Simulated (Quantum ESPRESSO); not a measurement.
# Bands by layer and vacuum level of monolayer T-CdCl2, part 2 of 3

Wanted: the bands by layer, the work function or ionisation potential, and valence spectra of monolayer T-CdCl2. Spin–orbit coupling is left out of the bands unless a step names it.

Quantum ESPRESSO 7.5; DFT, PBEsol, plane waves, ultrasoft GBRV pseudopotentials, scalar-relativistic.

So far, gap on the k-mesh (eV): step 2 (relaxation) 3.95.

### 3. Self-consistent run

The self-consistent run comes first.

Contents of scf.in:

```
&control
  calculation = 'scf'
  prefix = 'pes'
  outdir = './tmp'
  pseudo_dir = './pp'
  tprnfor = .true.
/
&system
  ibrav = 0
  nat = 3
  ntyp = 2
  ecutwfc = 40.0
  ecutrho = 200.0
  occupations = 'smearing'
  nbnd = 21
  smearing = 'fd'
  degauss = 0.00147
/
&electrons
  conv_thr = 1.8e-08
  mixing_beta = 0.3
  electron_maxstep = 120
  mixing_mode = 'local-TF'
/
ATOMIC_SPECIES
Cl 35.4500 cl_pbesol_v1.4.uspp.F.UPF
Cd 112.4140 cd_pbesol_v1.uspp.F.UPF
CELL_PARAMETERS angstrom
 3.850000200 0.000000000 0.000000000
 -1.925000100 3.334196430 0.000000000
 0.000000000 0.000000000 17.910000750
ATOMIC_POSITIONS crystal
Cl 0.333333330 0.666666670 0.578871400
Cd 0.666666670 0.333333330 0.500000000
Cl 0.000000000 0.000000000 0.421128600
K_POINTS automatic
12 12 1 0 0 0
```

Started as:

```
OMP_NUM_THREADS=1 mpirun -n 4 pw.x -nk 4 -in scf.in > scf.out
```

The program printed:

```text
[banner, memory and clock lines left out]
Program PWSCF v.7.5 starts

          URL

     Message from routine setup:
     using ibrav=0 with symmetry is DISCOURAGED, use correct ibrav instead

     G-vector sticks info

     bravais-lattice index     =            0
     lattice parameter (alat)  =       7.2754  a.u.
     unit-cell volume          =    1551.4727 (a.u.)^3
     number of atoms/cell      =            3
     number of atomic types    =            2
     number of electrons       =        26.00
     number of Kohn-Sham states=           21
     kinetic-energy cutoff     =      40.0000  Ry
     charge density cutoff     =     200.0000  Ry
     scf convergence threshold =      1.8E-08
     mixing beta               =       0.3000
     number of iterations used =            8  local-TF  mixing
     Exchange-correlation= SLA  PW   PSX  PSC
                           (   1   4  10   8   0   0   0)

     celldm(1)=   7.275446  celldm(2)=   0.000000  celldm(3)=   0.000000
     celldm(4)=   0.000000  celldm(5)=   0.000000  celldm(6)=   0.000000

     crystal axes: (cart. coord. in units of alat)
               a(1) = (   1.000000   0.000000   0.000000 )
               a(2) = (  -0.500000   0.866025   0.000000 )
               a(3) = (   0.000000   0.000000   4.651948 )

     reciprocal axes: (cart. coord. in units 2 pi/alat)
               b(1) = (  1.000000  0.577351 -0.000000 )
               b(2) = (  0.000000  1.154701  0.000000 )
               b(3) = (  0.000000 -0.000000  0.214964 )

     PseudoPot. # 1 for Cl read from file:
     ./pp/cl_pbesol_v1.4.uspp.F.UPF
     Pseudo is Ultrasoft + core correction, Zval =  7.0
     Generated by new atomic code, or converted to UPF format
     Using radial grid of  909 points,  6 beta functions with:
                l(1) =   0
                l(2) =   0
                l(3) =   1
                l(4) =   1
                l(5) =   2
                l(6) =   2
     Q(r) pseudized with  8 coefficients,  rinner =    1.300   1.300   1.300
                                                       1.300   1.300

     PseudoPot. # 2 for Cd read from file:
     ./pp/cd_pbesol_v1.uspp.F.UPF
     Pseudo is Ultrasoft + core correction, Zval = 12.0
     Generated by new atomic code, or converted to UPF format
     Using radial grid of  889 points,  6 beta functions with:
                l(1) =   0
                l(2) =   0
                l(3) =   1
                l(4) =   1
                l(5) =   2
                l(6) =   2
     Q(r) pseudized with  6 coefficients,  rinner =    1.000   1.000   1.000
                                                       1.000   1.000

     atomic species   valence    mass     pseudopotential
     Cl                7.00    35.45000     Cl( 1.00)
     Cd               12.00   112.41400     Cd( 1.00)

     12 Sym. Ops., with inversion, found ( 6 have fractional translation)

   Cartesian axes

     site n.     atom                  positions (alat units)
         1        Cl     tau(   1) = (  -0.0000000   0.5773500   2.6928797  )
         2        Cd     tau(   2) = (   0.5000000   0.2886750   2.3259740  )
         3        Cl     tau(   3) = (   0.0000000   0.0000000   1.9590684  )

     number of k points=    19  Fermi-Dirac smearing, width (Ry)=  0.0015
                       cart. coord. in units 2pi/alat
        k(    1) = (   0.0000000   0.0000000   0.0000000), wk =   0.0138889
        k(    2) = (   0.0000000   0.0962251   0.0000000), wk =   0.0833333
        k(    3) = (   0.0000000   0.1924502   0.0000000), wk =   0.0833333
        k(    4) = (   0.0000000   0.2886753   0.0000000), wk =   0.0833333
        k(    5) = (   0.0000000   0.3849004   0.0000000), wk =   0.0833333
        k(    6) = (   0.0000000   0.4811254   0.0000000), wk =   0.0833333
        k(    7) = (   0.0000000  -0.5773505   0.0000000), wk =   0.0416667
        k(    8) = (   0.0833333   0.1443376   0.0000000), wk =   0.0833333
        k(    9) = (   0.0833333   0.2405627   0.0000000), wk =   0.1666667
        k(   10) = (   0.0833333   0.3367878   0.0000000), wk =   0.1666667
        k(   11) = (   0.0833333   0.4330129   0.0000000), wk =   0.1666667
        k(   12) = (   0.0833333   0.5292380   0.0000000), wk =   0.1666667
        k(   13) = (   0.1666667   0.2886753   0.0000000), wk =   0.0833333
        k(   14) = (   0.1666667   0.3849004   0.0000000), wk =   0.1666667
        k(   15) = (   0.1666667   0.4811254   0.0000000), wk =   0.1666667
        k(   16) = (   0.1666667   0.5773505   0.0000000), wk =   0.0833333
        k(   17) = (   0.2500000   0.4330129   0.0000000), wk =   0.0833333
        k(   18) = (   0.2500000   0.5292380   0.0000000), wk =   0.1666667
        k(   19) = (   0.3333333   0.5773505   0.0000000), wk =   0.0277778

     Dense  grid:    74277 G-vectors     FFT dimensions: (  36,  36, 160)

     Smooth grid:    53099 G-vectors     FFT dimensions: (  30,  30, 144)

     Check: negative core charge=   -0.000001

     Initial potential from superposition of free atoms

     starting charge      25.4999, renormalised to      26.0000

     negative rho (up, down):  5.086E-02 0.000E+00
     Starting wfcs are   17 randomized atomic wfcs +    4 random wfcs

     per-process dynamical memory:    62.1 Mb

     Self-consistent Calculation

     iteration #  1     ecut=    40.00 Ry     beta= 0.30
     Davidson diagonalization with overlap
     ethr =  1.00E-02,  avg # of iterations =  8.4

     Threshold (ethr) on eigenvalues was too large:
     Diagonalizing with lowered threshold

     Davidson diagonalization with overlap
     ethr =  1.44E-04,  avg # of iterations =  4.9

     negative rho (up, down):  5.046E-02 0.000E+00

     total energy              =    -181.13601099 Ry
     estimated scf accuracy    <       0.03889274 Ry

     iteration #  2     ecut=    40.00 Ry     beta= 0.30
     Davidson diagonalization with overlap
     ethr =  1.50E-04,  avg # of iterations =  1.0

     negative rho (up, down):  4.962E-02 0.000E+00

     total energy              =    -181.12524690 Ry
     estimated scf accuracy    <       0.02457303 Ry

     iteration #  3     ecut=    40.00 Ry     beta= 0.30
     Davidson diagonalization with overlap
     ethr =  9.45E-05,  avg # of iterations =  2.0

     negative rho (up, down):  4.999E-02 0.000E+00

     total energy              =    -181.12901624 Ry
     estimated scf accuracy    <       0.00101314 Ry

     iteration #  4     ecut=    40.00 Ry     beta= 0.30
     Davidson diagonalization with overlap
     ethr =  3.90E-06,  avg # of iterations =  5.7

     negative rho (up, down):  5.164E-02 0.000E+00

     total energy              =    -181.12885864 Ry
     estimated scf accuracy    <       0.00057008 Ry

     iteration #  5     ecut=    40.00 Ry     beta= 0.30
     Davidson diagonalization with overlap
     ethr =  2.19E-06,  avg # of iterations =  4.0

     negative rho (up, down):  5.163E-02 0.000E+00

     total energy              =    -181.12892665 Ry
     estimated scf accuracy    <       0.00011065 Ry

     iteration #  6     ecut=    40.00 Ry     beta= 0.30
     Davidson diagonalization with overlap
     ethr =  4.26E-07,  avg # of iterations =  4.4

     negative rho (up, down):  5.180E-02 0.000E+00

     total energy              =    -181.12891884 Ry
     estimated scf accuracy    <       0.00006287 Ry

     iteration #  7     ecut=    40.00 Ry     beta= 0.30
     Davidson diagonalization with overlap
     ethr =  2.42E-07,  avg # of iterations =  2.0

     negative rho (up, down):  5.173E-02 0.000E+00

     total energy              =    -181.12892439 Ry
     estimated scf accuracy    <       0.00002587 Ry

     iteration #  8     ecut=    40.00 Ry     beta= 0.30
     Davidson diagonalization with overlap
     ethr =  9.95E-08,  avg # of iterations =  1.9

     negative rho (up, down):  5.004E-02 0.000E+00

     total energy              =    -181.12889802 Ry
     estimated scf accuracy    <       0.00001619 Ry

     iteration #  9     ecut=    40.00 Ry     beta= 0.30
     Davidson diagonalization with overlap
     ethr =  6.23E-08,  avg # of iterations =  5.2

     negative rho (up, down):  4.984E-02 0.000E+00

     total energy              =    -181.12890026 Ry
     estimated scf accuracy    <       0.00000340 Ry

     iteration # 10     ecut=    40.00 Ry     beta= 0.30
     Davidson diagonalization with overlap
     ethr =  1.31E-08,  avg # of iterations =  1.2

     negative rho (up, down):  4.936E-02 0.000E+00

     total energy              =    -181.12889759 Ry
     estimated scf accuracy    <       0.00000254 Ry

     iteration # 11     ecut=    40.00 Ry     beta= 0.30
     Davidson diagonalization with overlap
     ethr =  9.76E-09,  avg # of iterations =  2.9

     negative rho (up, down):  4.934E-02 0.000E+00

     total energy              =    -181.12889822 Ry
     estimated scf accuracy    <       0.00000015 Ry

     iteration # 12     ecut=    40.00 Ry     beta= 0.30
     Davidson diagonalization with overlap
     ethr =  5.71E-10,  avg # of iterations =  4.1

     negative rho (up, down):  4.930E-02 0.000E+00

     total energy              =    -181.12889831 Ry
     estimated scf accuracy    <       0.00000005 Ry

     iteration # 13     ecut=    40.00 Ry     beta= 0.30
     Davidson diagonalization with overlap
     ethr =  1.92E-10,  avg # of iterations =  2.1

     negative rho (up, down):  4.929E-02 0.000E+00

     End of self-consistent calculation

          k = 0.0000 0.0000 0.0000 (  6663 PWs)   bands (ev):

   -18.0232 -17.4233 -10.8322 -10.8322 -10.6207 -10.3733 -10.3733  -7.0478
    -5.0732  -5.0512  -5.0512  -4.4306  -4.4306  -0.4819   1.6408   3.0148
     3.2457   4.0891   4.6936   4.6936   5.1445

          k = 0.0000 0.0962 0.0000 (  6669 PWs)   bands (ev):

   -17.9932 -17.4221 -10.8174 -10.8102 -10.6026 -10.3811 -10.3750  -7.0776
    -5.2205  -5.1076  -5.0404  -4.5857  -4.4395  -0.2864   1.8837   3.0843
     3.3293   4.0096   4.6072   4.8063   5.2062

          k = 0.0000 0.1925 0.0000 (  6639 PWs)   bands (ev):

   -17.9090 -17.4193 -10.7806 -10.7486 -10.5520 -10.4012 -10.3740  -7.1749
    -5.6189  -5.2664  -5.0098  -4.8952  -4.4561   0.1520   2.4142   3.2433
     3.5785   3.8417   4.7037   5.0807   5.3841

          k = 0.0000 0.2887 0.0000 (  6637 PWs)   bands (ev):

   -17.7881 -17.4173 -10.7424 -10.6713 -10.4740 -10.4221 -10.3559  -7.3418
    -6.1010  -5.4883  -5.3410  -4.8110  -4.4680   0.5096   2.6015   3.6629
     3.9860   4.1577   4.9973   5.3419   5.5855

          k = 0.0000 0.3849 0.0000 (  6611 PWs)   bands (ev):

   -17.6571 -17.4199 -10.7217 -10.6355 -10.4203 -10.3633 -10.3140  -7.5328
    -6.5849  -5.7123  -5.5655  -4.6946  -4.4740   0.5598   2.5836   4.3138
     4.4480   4.8318   5.3990   5.4427   5.4928

          k = 0.0000 0.4811 0.0000 (  6618 PWs)   bands (ev):

   -17.5455 -17.4337 -10.7174 -10.6502 -10.4012 -10.2680 -10.2456  -7.6740
    -6.9595  -5.8771  -5.6631  -4.6126  -4.4763   0.4472   2.5753   4.7513
     5.0063   5.3412   5.4282   5.5472   6.0046

          k = 0.0000-0.5774 0.0000 (  6636 PWs)   bands (ev):

   -17.4782 -17.4643 -10.7178 -10.6628 -10.3923 -10.2482 -10.1928  -7.7237
    -7.1034  -5.9377  -5.6884  -4.5836  -4.4769   0.3875   2.5635   4.8592
     5.0852   5.4092   5.8673   5.9886   6.3336

          k = 0.0833 0.1443 0.0000 (  6645 PWs)   bands (ev):

   -17.9361 -17.4201 -10.7919 -10.7672 -10.5693 -10.3938 -10.3763  -7.1413
    -5.4426  -5.3183  -4.9917  -4.7396  -4.5039   0.0308   2.2977   3.1879
     3.4958   3.8402   4.6516   4.9528   5.3782

          k = 0.0833 0.2406 0.0000 (  6629 PWs)   bands (ev):

[...]
3.8286   3.9125   4.8762   5.1000   5.7462

          k = 0.0833 0.3368 0.0000 (  6625 PWs)   bands (ev):

[...]
4.2730   4.4434   5.2170   5.2399   5.7096

          k = 0.0833 0.4330 0.0000 (  6620 PWs)   bands (ev):

[...]
4.6880   5.0929   5.3342   5.5663   5.7375

          k = 0.0833 0.5292 0.0000 (  6613 PWs)   bands (ev):

[...]
5.1322   5.2124   5.6743   5.9176   6.3402

          k = 0.1667 0.2887 0.0000 (  6623 PWs)   bands (ev):

[...]
4.2346   4.2521   5.1418   5.1531   5.7988

          k = 0.1667 0.3849 0.0000 (  6640 PWs)   bands (ev):

[...]
4.6894   4.8232   5.3577   5.4993   5.6774

          k = 0.1667 0.4811 0.0000 (  6615 PWs)   bands (ev):

[...]
5.0911   5.2077   5.6014   5.8594   6.1230

          k = 0.1667 0.5774 0.0000 (  6610 PWs)   bands (ev):

   -17.4561 -17.4555 -10.6576 -10.5897 -10.3881 -10.2960 -10.2470  -7.7353
    -6.9039  -6.2341  -5.7993  -4.6983  -4.5826   0.7196   3.2438   4.6475
     5.2331   5.2984   5.8652   5.9753   6.6468

          k = 0.2500 0.4330 0.0000 (  6609 PWs)   bands (ev):

   -17.5225 -17.4215 -10.6500 -10.5305 -10.4026 -10.3688 -10.2884  -7.6837
    -6.6265  -6.3603  -5.7217  -4.8291  -4.5637   0.8790   3.8124   3.9561
     5.0779   5.2139   5.6169   5.9116   6.0707

          k = 0.2500 0.5292 0.0000 (  6622 PWs)   bands (ev):

   -17.4620 -17.4317 -10.6051 -10.5326 -10.3826 -10.3447 -10.2935  -7.7410
    -6.6809  -6.4314  -5.9680  -4.7681  -4.6067   0.9119   3.8214   4.2991
     5.2083   5.5425   5.8879   6.0327   6.6841

          k = 0.3333 0.5774 0.0000 (  6621 PWs)   bands (ev):

   -17.4376 -17.4376 -10.5406 -10.5406 -10.3628 -10.3628 -10.3251  -7.7566
    -6.5221  -6.5221  -6.1850  -4.6940  -4.6940   0.9774   4.1695   4.1695
     5.1787   5.7144   6.0517   6.0517   6.9247

     the Fermi energy is    -2.3808 ev

!    total energy              =    -181.12889833 Ry
     estimated scf accuracy    <          6.4E-09 Ry
     smearing contrib. (-TS)   =       0.00000000 Ry
     internal energy E=F+TS    =    -181.12889833 Ry

     The total energy is F=E-TS. E is the sum of the following terms:
     one-electron contribution =    -666.13986154 Ry
     hartree contribution      =     342.58925356 Ry
     xc contribution           =     -57.77819495 Ry
     ewald contribution        =     200.19990460 Ry

     convergence has been achieved in  13 iterations

     negative rho (up, down):  4.929E-02 0.000E+00

     Forces acting on atoms (cartesian axes, Ry/au):

     atom    1 type  1   force =     0.00000000    0.00000000    0.00110320
     atom    2 type  2   force =     0.00000000    0.00000000    0.00000000
     atom    3 type  1   force =     0.00000000    0.00000000   -0.00110320

     Total force =     0.001560     Total SCF correction =     0.000035

     XML data file, charge density, pseudopotentials, collected wavefunctions

                                        0.00s GPU  (     297 calls)
```

It took 61 s on 4 MPI ranks of Intel Xeon at 2.50GHz (Skylake/Cascade Lake), shared host; 4.1 min of CPU time.

This step gave:

| Property | Result |
| --- | --- |
| free energy | -2464.3842 eV |

### 4. Planar potential and vacuum level

pp.x writes the bare plus Hartree potential and average.x takes its planar mean, whose flat part in the vacuum is the vacuum level.

Contents of pp.in:

```
&inputpp
  prefix = 'pes'
  outdir = './tmp'
  filplot = 'v.dat'
  plot_num = 11
/
```

Contents of average.in:

```
1
v.dat
1.0
400
3
3.779
```

Started as:

```
OMP_NUM_THREADS=1 pp.x -in pp.in > pp.out
OMP_NUM_THREADS=1 average.x < average.in > average.out
```

The program printed:

```text
[banner, memory and clock lines left out]
Program POST-PROC v.7.5 starts

          URL

     ./tmp/pes.save/

     IMPORTANT: XC functional enforced from input :
     Exchange-correlation= PBESOL
                           (   1   4  10   8   0   0   0)
     Any further DFT definition will be discarded
     Please, verify this is what you really want

     G-vector sticks info

     Check: negative core charge=   -0.000001

     negative rho (up, down):  4.929E-02 0.000E+00

     Calling punch_plot, plot_num =  11
     Writing data to file  v.dat
     Message from routine chdens:
     namelist plot not found or invalid, exiting
```

The job ended after 5.5 s (1 MPI rank).

This step gave:

```
ionisation potential, upper face                                    : 7.944 eV
upper vacuum level less the lowest empty level (Kohn–Sham affinity) : 3.995 eV
ionisation potential, lower face                                    : 7.944 eV
```

From the valence-band maximum. Planar mean, electrostatic potential against z:

| z (Å) | planar mean, electrostatic potential (eV) |
| --- | --- |
| 0 | 7.94 |
| 1 | 7.94 |
| 2 | 7.94 |
| 3 | 7.94 |
| 4 | 7.94 |
| 5 | 7.94 |
| 6 | 7.75 |
| 7 | 2.20 |
| 8 | -2.68 |
| 9 | -4.59 |
| 10 | -3.91 |
| 11 | 3.68 |
| 12 | 7.80 |
| 13 | 7.94 |
| 14 | 7.94 |
| 15 | 7.94 |
| 16 | 7.94 |
| 17 | 7.94 |

(Continued in part 3 of 3.)

[Logs are printed without paths, hosts, clocks, repeated set-up lines and the standing remarks that a program may print on its own settings, such as how far it seeks lower states.]

[Hosts, paths, dates, database ids (printed as entryN), source tags and the programs' standing remarks are cut or masked in the printed files.]

[Maps of the electrostatic potential energy from the unnamed code leave out the sawtooth potential of an applied field or a dipole correction, so their vacuum need not be flat; work functions include it.]
